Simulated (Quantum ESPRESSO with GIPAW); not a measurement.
# Li3AlH6: from the crystal structure to its NMR spectrum

Wanted: NMR shieldings for each site of Li3AlH6.

Program: Quantum ESPRESSO with GIPAW 8.0dev (patched build). Level of theory: DFT, PBEsol, plane-wave PAW (pslibrary 1.0.0 recipes), scalar-relativistic, GIPAW; a patched development version of the program. Results are calculated unless marked as measured.

**1. Set-up**

Symmetry: R-3, No. 148, trigonal system. The conventional cell has a = 8.071 Å, b = 8.071 Å, c = 9.513 Å, α = 90.00°, β = 90.00°, γ = 120.00°. Al has 6 H at 1.76 Å nearest. Nearest to Al lie 6 H at 1.76 Å. Nearest to Li lie 6 H at 1.92 to 2.09 Å. Nearest to H lie 1 Al at 1.76 Å and 3 Li at 1.95 to 2.05 Å. Nearest to H lie 1 Al at 1.76 Å and 3 Li at 1.92 to 2.09 Å. Farther neighbours are not listed.

The cell is an entry of the Crystallography Open Database; it need not be the form that is stable at ambient conditions.

This structure had its atoms relaxed beforehand (DFT, PBEsol, plane-wave PAW (pslibrary 1.0.0 recipes), Quantum ESPRESSO with GIPAW), starting from the database entry, since shieldings follow bond lengths closely.

**2. Self-consistent run**

The shielding is a linear response of the occupied states, which this run provides. It is converged far beyond what an energy needs, since the response uses the wavefunctions themselves. No empty states are asked for: the response is solved without them. The mesh has a spacing of 0.38 Å⁻¹ at most. The PAW files were made with ld1.x from the pslibrary 1.0.0 recipes, with GIPAW reconstruction switched on.

Contents of scf.in:

```
&control
  calculation = 'scf'
  prefix = 'x'
  outdir = './tmp/'
  pseudo_dir = './'
/
&system
  ibrav = 0
  nat = 20
  ntyp = 3
  ecutwfc = 55
  ecutrho = 330
  nbnd = 18
/
&electrons
  conv_thr = 1.0d-10
  mixing_beta = 0.7
  electron_maxstep = 100
/
ATOMIC_SPECIES
  Al 26.982 Al.pbesol-n-kjpaw_psl.1.0.0-gipaw.UPF
  Li 6.940 Li.pbesol-sl-kjpaw_psl.1.0.0-gipaw.UPF
  H 1.008 H.pbesol-kjpaw_psl.1.0.0-gipaw.UPF
CELL_PARAMETERS angstrom
  4.03558500 2.32994609 3.17100000
  -4.03558500 2.32994609 3.17100000
  0.00000000 -4.65989217 3.17100000
ATOMIC_POSITIONS crystal
  Al -0.00000000 0.00000000 0.00000000
  Al 0.50000000 0.50000000 0.50000000
  Li 0.43841959 0.93173003 0.75107627
  Li 0.93173003 0.75107627 0.43841959
  Li 0.75107627 0.43841959 0.93173003
  Li 0.56158041 0.06826997 0.24892373
  Li 0.06826997 0.24892373 0.56158041
  Li 0.24892373 0.56158041 0.06826997
  H 0.58929089 0.79501636 0.45166969
  H 0.79501636 0.45166969 0.58929089
  H 0.45166969 0.58929089 0.79501636
  H 0.41070911 0.20498364 0.54833031
  H 0.20498364 0.54833031 0.41070911
  H 0.54833031 0.41070911 0.20498364
  H 0.92804672 0.70467762 0.06903527
  H 0.70467762 0.06903527 0.92804672
  H 0.06903527 0.92804672 0.70467762
  H 0.07195328 0.29532238 0.93096473
  H 0.29532238 0.93096473 0.07195328
  H 0.93096473 0.07195328 0.29532238
K_POINTS automatic
  3 3 3 0 0 0
```

Run with:

```
$ mpirun -np 4 pw.x -nk 4 -in scf.in > scf.out
```

Output:

```text
using ibrav=0 with symmetry is DISCOURAGED, use correct ibrav instead

     bravais-lattice index     =            0
     lattice parameter (alat)  =      10.6514  a.u.
     unit-cell volume          =    1207.2479 (a.u.)^3
     number of atoms/cell      =           20
     number of atomic types    =            3
     number of electrons       =        36.00
     number of Kohn-Sham states=           18
     kinetic-energy cutoff     =      55.0000  Ry
     charge density cutoff     =     330.0000  Ry
     scf convergence threshold =      1.0E-10
     mixing beta               =       0.7000
     number of iterations used =            8  plain     mixing
     Exchange-correlation= SLA-PW-PSX-PSC
                           (   1   4  10   8   0   0   0)
[...]
Al                3.00    26.98200     Al( 1.00)
     Li                3.00     6.94000     Li( 1.00)
     H                 1.00     1.00800     H ( 1.00)

      6 Sym. Ops., with inversion, found
[...]
number of k points=     6
[...]
Dense  grid:   122165 G-vectors     FFT dimensions: (  64,  64,  64)

     Smooth grid:    66347 G-vectors     FFT dimensions: (  54,  54,  54)

     Initial potential from superposition of free atoms

     starting charge      35.9667, renormalised to      36.0000
     Starting wfcs are   50 randomized atomic wfcs

     Self-consistent Calculation

     iteration #  1     ecut=    55.00 Ry     beta= 0.70
     Davidson diagonalization with overlap
     ethr =  1.00E-02,  avg # of iterations =  2.0

     total energy              =    -180.65081269 Ry
     estimated scf accuracy    <       0.71895761 Ry

     iteration #  2     ecut=    55.00 Ry     beta= 0.70
     Davidson diagonalization with overlap
     ethr =  2.00E-03,  avg # of iterations =  2.5

     total energy              =    -180.73317964 Ry
     estimated scf accuracy    <       0.00750601 Ry

     iteration #  3     ecut=    55.00 Ry     beta= 0.70
     Davidson diagonalization with overlap
     ethr =  2.09E-05,  avg # of iterations =  8.3

     total energy              =    -180.75914567 Ry
     estimated scf accuracy    <       0.00235180 Ry

[...]
total energy              =    -180.75934313 Ry
[...]
iteration #  9     ecut=    55.00 Ry     beta= 0.70
     Davidson diagonalization with overlap
     ethr =  5.69E-11,  avg # of iterations =  6.0

     total energy              =    -180.75934315 Ry
     estimated scf accuracy    <          1.2E-09 Ry

     iteration # 10     ecut=    55.00 Ry     beta= 0.70
     Davidson diagonalization with overlap
     ethr =  3.30E-12,  avg # of iterations =  5.5

     End of self-consistent calculation
     [one-electron energies left out]

!    total energy              =    -180.75934315 Ry
     total all-electron energy =     -1073.115595 Ry
     estimated scf accuracy    <          2.1E-11 Ry

     The total energy is the sum of the following terms:
     one-electron contribution =     -53.11226961 Ry
     hartree contribution      =      26.05354521 Ry
     xc contribution           =     -34.64406117 Ry
     ewald contribution        =     -52.27829965 Ry
     one-center paw contrib.   =     -66.77825793 Ry

     convergence has been achieved in  10 iterations
[...]
JOB DONE.
```

Run time: 21 s. Hardware: 4 MPI ranks of Arm Neoverse V1, shared host; peak memory 0.93 GiB; 83 s of CPU time.

It converged in 10 cycles to an estimated accuracy of 2e-11 Ry, on 6 irreducible k-points.

**3. Shieldings**

The job finds the current that a weak uniform field induces (applied as a long wave, q_gipaw) and the field that this current makes at each nucleus. On atoms with p or d valence electrons much of the paramagnetic part arises close to the nucleus, where the PAW partial waves rebuild the true states. pawproj makes the reconstruction use the PAW data sets' own projectors.

Contents of nmr.in:

```
&inputgipaw
  job = 'nmr'
  prefix = 'x'
  tmp_dir = './tmp/'
  restart_mode = 'from_scratch'
  verbosity = 'low'
  q_gipaw = 0.01
  spline_ps = .true.
  conv_threshold = 1.0d-11
  use_nmr_macroscopic_shape = .false.
  pawproj(1) = .true.
  pawproj(2) = .true.
  pawproj(3) = .true.
/
```

Run with:

```
$ mpirun -np 4 gipaw.x -in nmr.in > nmr.out
```

Output:

```text
[banner, memory and clock lines left out]
[a note of our patched build left out]

     Parallelizing q-star over 1 images

     IMPORTANT: XC functional enforced from input :
     Exchange-correlation= PBESOL
                           (   1   4  10   8   0   0   0)
     Any further DFT definition will be discarded
     Please, verify this is what you really want

[...]
projs nearly linearly dependent: l=0  n1,n2= 1, 2  s=  0.99970544
[...]
WARNING: some symmetry operations do not permute x, y and z, so the susceptibility and the shape term are
     wrong: all shieldings move alike (in wurtzite BN nosym gave 13 and 6 ppm more at 3 and 6 points an axis).
     Run pw.x with nosym, and raise the mesh until the susceptibility stays

     alpha_pv=     87.7365 eV

     spline_ps is .false., expect some extrapolation errors

     q-space interpolation up to    66.00 Rydberg

     GIPAW job: nmr
     NMR macroscopic correction: no
[...]
Computing the magnetic susceptibility     isolve=0    ethr=  0.1000E-10
     Starting from scratch
     k-point #    1 of     6      pool #  1    cpu time:       1.2
[...]
End of magnetic susceptibility calculation

     f-sum rule (1st term):
           -29.1279         -0.0009          0.0000
             0.0009        -29.1279          0.0000
            -0.0000          0.0000        -29.1170

     f-sum rule (2nd term):
             0.1099         -0.0000          0.0000
             0.0000          0.1099         -0.0000
            -0.0000         -0.0000          0.1057

     f-sum rule (should be   -29.0006):
           -29.0181         -0.0010          0.0000
             0.0010        -29.0181          0.0000
            -0.0000          0.0000        -29.0113

[... susceptibilities left out ...]
     Contributions to the NMR chemical shifts: -------------------------------

     Macroscopic shape contribution in ppm:                    0.00
             0.0000          0.0000          0.0000
             0.0000          0.0000          0.0000
             0.0000          0.0000          0.0000

     Core contribution in ppm:

     Atom  1  Al  pos: (  0.000000  0.000000  0.000000)  core sigma:         765.91
     Atom  2  Al  pos: (  0.000000  0.000000  0.843879)  core sigma:         765.91
     Atom  3  Li  pos: ( -0.353199 -0.054566  1.193372)  core sigma:           0.00
     Atom  4  Li  pos: (  0.129344  0.333162  1.193372)  core sigma:           0.00
     Atom  5  Li  pos: (  0.223855 -0.278596  1.193372)  core sigma:           0.00
     Atom  6  Li  pos: (  0.353199  0.054566  0.494386)  core sigma:           0.00
     Atom  7  Li  pos: ( -0.129344 -0.333162  0.494386)  core sigma:           0.00
     Atom  8  Li  pos: ( -0.223855  0.278596  0.494386)  core sigma:           0.00
     Atom  9  H   pos: ( -0.147295  0.198817  1.032895)  core sigma:           0.00
     Atom 10  H   pos: (  0.245828  0.028152  1.032895)  core sigma:           0.00
     Atom 11  H   pos: ( -0.098534 -0.226970  1.032895)  core sigma:           0.00
     Atom 12  H   pos: (  0.147295 -0.198817  0.654863)  core sigma:           0.00
     Atom 13  H   pos: ( -0.245828 -0.028152  0.654863)  core sigma:           0.00
     Atom 14  H   pos: (  0.098534  0.226970  0.654863)  core sigma:           0.00
     Atom 15  H   pos: (  0.159927  0.617844  0.957386)  core sigma:           0.00
     Atom 16  H   pos: (  0.455105 -0.447423  0.957386)  core sigma:           0.00
     Atom 17  H   pos: ( -0.615032 -0.170421  0.957386)  core sigma:           0.00
     Atom 18  H   pos: ( -0.159927 -0.617844  0.730372)  core sigma:           0.00
     Atom 19  H   pos: ( -0.455105  0.447423  0.730372)  core sigma:           0.00
     Atom 20  H   pos: (  0.615032  0.170421  0.730372)  core sigma:           0.00

     Bare contribution in ppm:

     Atom  1  Al  pos: (  0.000000  0.000000  0.000000)  bare sigma:         -12.91
[...]
Atom  2  Al  pos: (  0.000000  0.000000  0.843879)  bare sigma:         -13.46
[...]
Atom  3  Li  pos: ( -0.353199 -0.054566  1.193372)  bare sigma:          18.95
[...]
Atom  4  Li  pos: (  0.129344  0.333162  1.193372)  bare sigma:          18.95
[...]
Atom  5  Li  pos: (  0.223855 -0.278596  1.193372)  bare sigma:          18.95
[...]
Atom  6  Li  pos: (  0.353199  0.054566  0.494386)  bare sigma:          18.95
[...]
Atom  7  Li  pos: ( -0.129344 -0.333162  0.494386)  bare sigma:          18.95
[...]
Atom  8  Li  pos: ( -0.223855  0.278596  0.494386)  bare sigma:          18.95
[...]
Atom  9  H   pos: ( -0.147295  0.198817  1.032895)  bare sigma:          20.99
[...]
Atom 10  H   pos: (  0.245828  0.028152  1.032895)  bare sigma:          20.99
[...]
Atom 11  H   pos: ( -0.098534 -0.226970  1.032895)  bare sigma:          20.99
[...]
Atom 12  H   pos: (  0.147295 -0.198817  0.654863)  bare sigma:          20.99
[...]
Atom 13  H   pos: ( -0.245828 -0.028152  0.654863)  bare sigma:          20.99
[...]
Atom 15  H   pos: (  0.159927  0.617844  0.957386)  para_oo sigma:           0.00
[...]
Atom 16  H   pos: (  0.455105 -0.447423  0.957386)  para_oo sigma:           0.00
[...]
Atom 17  H   pos: ( -0.615032 -0.170421  0.957386)  para_oo sigma:           0.00
[...]
Atom 18  H   pos: ( -0.159927 -0.617844  0.730372)  para_oo sigma:           0.00
[...]
Atom 19  H   pos: ( -0.455105  0.447423  0.730372)  para_oo sigma:           0.00
[...]
Atom 20  H   pos: (  0.615032  0.170421  0.730372)  para_oo sigma:           0.00
[...]
Paramagnetic US L_R Q_R contribution in ppm:

     Atom  1  Al  pos: (  0.000000  0.000000  0.000000)  para_lq sigma:           6.83
[...]
Atom  2  Al  pos: (  0.000000  0.000000  0.843879)  para_lq sigma:           6.92
[...]
Atom  3  Li  pos: ( -0.353199 -0.054566  1.193372)  para_lq sigma:          -0.12
[...]
Atom  4  Li  pos: (  0.129344  0.333162  1.193372)  para_lq sigma:          -0.12
[...]
Atom  5  Li  pos: (  0.223855 -0.278596  1.193372)  para_lq sigma:          -0.12
[...]
Atom  6  Li  pos: (  0.353199  0.054566  0.494386)  para_lq sigma:          -0.12
[...]
Atom  7  Li  pos: ( -0.129344 -0.333162  0.494386)  para_lq sigma:          -0.12
[...]
Atom  8  Li  pos: ( -0.223855  0.278596  0.494386)  para_lq sigma:          -0.12
[...]
Atom  9  H   pos: ( -0.147295  0.198817  1.032895)  para_lq sigma:           0.00
[...]
Atom 10  H   pos: (  0.245828  0.028152  1.032895)  para_lq sigma:           0.00
[...]
Atom 11  H   pos: ( -0.098534 -0.226970  1.032895)  para_lq sigma:           0.00
[...]
Atom 12  H   pos: (  0.147295 -0.198817  0.654863)  para_lq sigma:           0.00
[...]
Atom 13  H   pos: ( -0.245828 -0.028152  0.654863)  para_lq sigma:           0.00
[...]
Atom 14  H   pos: (  0.098534  0.226970  0.654863)  para_lq sigma:           0.00
[...]
Atom 15  H   pos: (  0.159927  0.617844  0.957386)  para_lq sigma:           0.00
[...]
Atom 16  H   pos: (  0.455105 -0.447423  0.957386)  para_lq sigma:           0.00
[...]
Atom 17  H   pos: ( -0.615032 -0.170421  0.957386)  para_lq sigma:           0.00
[...]
Atom 18  H   pos: ( -0.159927 -0.617844  0.730372)  para_lq sigma:           0.00
[...]
Atom 19  H   pos: ( -0.455105  0.447423  0.730372)  para_lq sigma:           0.00
[...]
Atom 20  H   pos: (  0.615032  0.170421  0.730372)  para_lq sigma:           0.00
[...]
Total NMR chemical shifts in ppm: ---------------------------------------
     (adopting the Simpson convention for anisotropy and asymmetry)-----------

     Atom  1  Al  pos: (  0.000000  0.000000  0.000000)  Total sigma:         602.51
           600.7830         -0.4652          0.0000
             0.4652        600.7830          0.0000
             0.0000          0.0000        605.9499

     Al      1    anisotropy:      5.17    eta:    0.0000
[...]
Atom  2  Al  pos: (  0.000000  0.000000  0.843879)  Total sigma:         604.20
           606.8342          2.3075         -0.0000
            -2.3075        606.8342          0.0000
             0.0000          0.0000        598.9368

     Al      2    anisotropy:     -7.90    eta:    0.0000
[...]
Atom  3  Li  pos: ( -0.353199 -0.054566  1.193372)  Total sigma:          87.40
            87.5745         -0.7322          1.2066
            -0.7216         86.8691          0.1528
            -0.6127          0.5241         87.7476

     Li      3    anisotropy:     -1.68    eta:    0.1809
[...]
Atom  4  Li  pos: (  0.129344  0.333162  1.193372)  Total sigma:          87.40
[... its tensor is left out ...]
     Atom  5  Li  pos: (  0.223855 -0.278596  1.193372)  Total sigma:          87.40
[... its tensor is left out ...]
     Atom  6  Li  pos: (  0.353199  0.054566  0.494386)  Total sigma:          87.40
[... its tensor is left out ...]
     Atom  7  Li  pos: ( -0.129344 -0.333162  0.494386)  Total sigma:          87.40
[... its tensor is left out ...]
     Atom  8  Li  pos: ( -0.223855  0.278596  0.494386)  Total sigma:          87.40
[... its tensor is left out ...]
     Atom  9  H   pos: ( -0.147295  0.198817  1.032895)  Total sigma:          21.97
            21.8185         -0.6638          0.0564
            -0.5789         21.9431          0.3451
            -0.4593          0.8402         22.1610

     H       9    anisotropy:      1.46    eta:    0.6483
[...]
Atom 10  H   pos: (  0.245828  0.028152  1.032895)  Total sigma:          21.97
[... its tensor is left out ...]
     Atom 11  H   pos: ( -0.098534 -0.226970  1.032895)  Total sigma:          21.97
[... its tensor is left out ...]
     Atom 12  H   pos: (  0.147295 -0.198817  0.654863)  Total sigma:          21.97
[... its tensor is left out ...]
     Atom 13  H   pos: ( -0.245828 -0.028152  0.654863)  Total sigma:          21.97
[... its tensor is left out ...]
     Atom 14  H   pos: (  0.098534  0.226970  0.654863)  Total sigma:          21.97
[... its tensor is left out ...]
     Atom 15  H   pos: (  0.159927  0.617844  0.957386)  Total sigma:          22.11
            22.6252         -0.5964         -0.5466
            -0.7371         22.0226          0.8573
            -0.3233          0.2635         21.6889

     H      15    anisotropy:      1.83    eta:    0.3827
[...]
Atom 16  H   pos: (  0.455105 -0.447423  0.957386)  Total sigma:          22.11
[... its tensor is left out ...]
     Atom 17  H   pos: ( -0.615032 -0.170421  0.957386)  Total sigma:          22.11
[... its tensor is left out ...]
     Atom 18  H   pos: ( -0.159927 -0.617844  0.730372)  Total sigma:          22.11
[... its tensor is left out ...]
     Atom 19  H   pos: ( -0.455105  0.447423  0.730372)  Total sigma:          22.11
[... its tensor is left out ...]
     Atom 20  H   pos: (  0.615032  0.170421  0.730372)  Total sigma:          22.11
[... its tensor is left out ...]
```

The job ended after 3.5 min (4 MPI ranks; peak memory 0.57 GiB; 14 min of CPU time).

(Continued in part 2 of 2.)

[Banner, clock, file and message-heading lines were taken out of the pw.x and gipaw.x logs.]

[Logs are printed without paths, hosts, clocks, repeated set-up lines and the standing remarks that a program may print on its own settings, such as how far it seeks lower states.]

[Hosts, paths, dates, database ids (printed as entryN), source tags and the programs' standing remarks are cut or masked in the printed files.]

[Where no reference line passes its bar on scatter, no shift is given, so a measured shift of this compound may stand uncompared.]
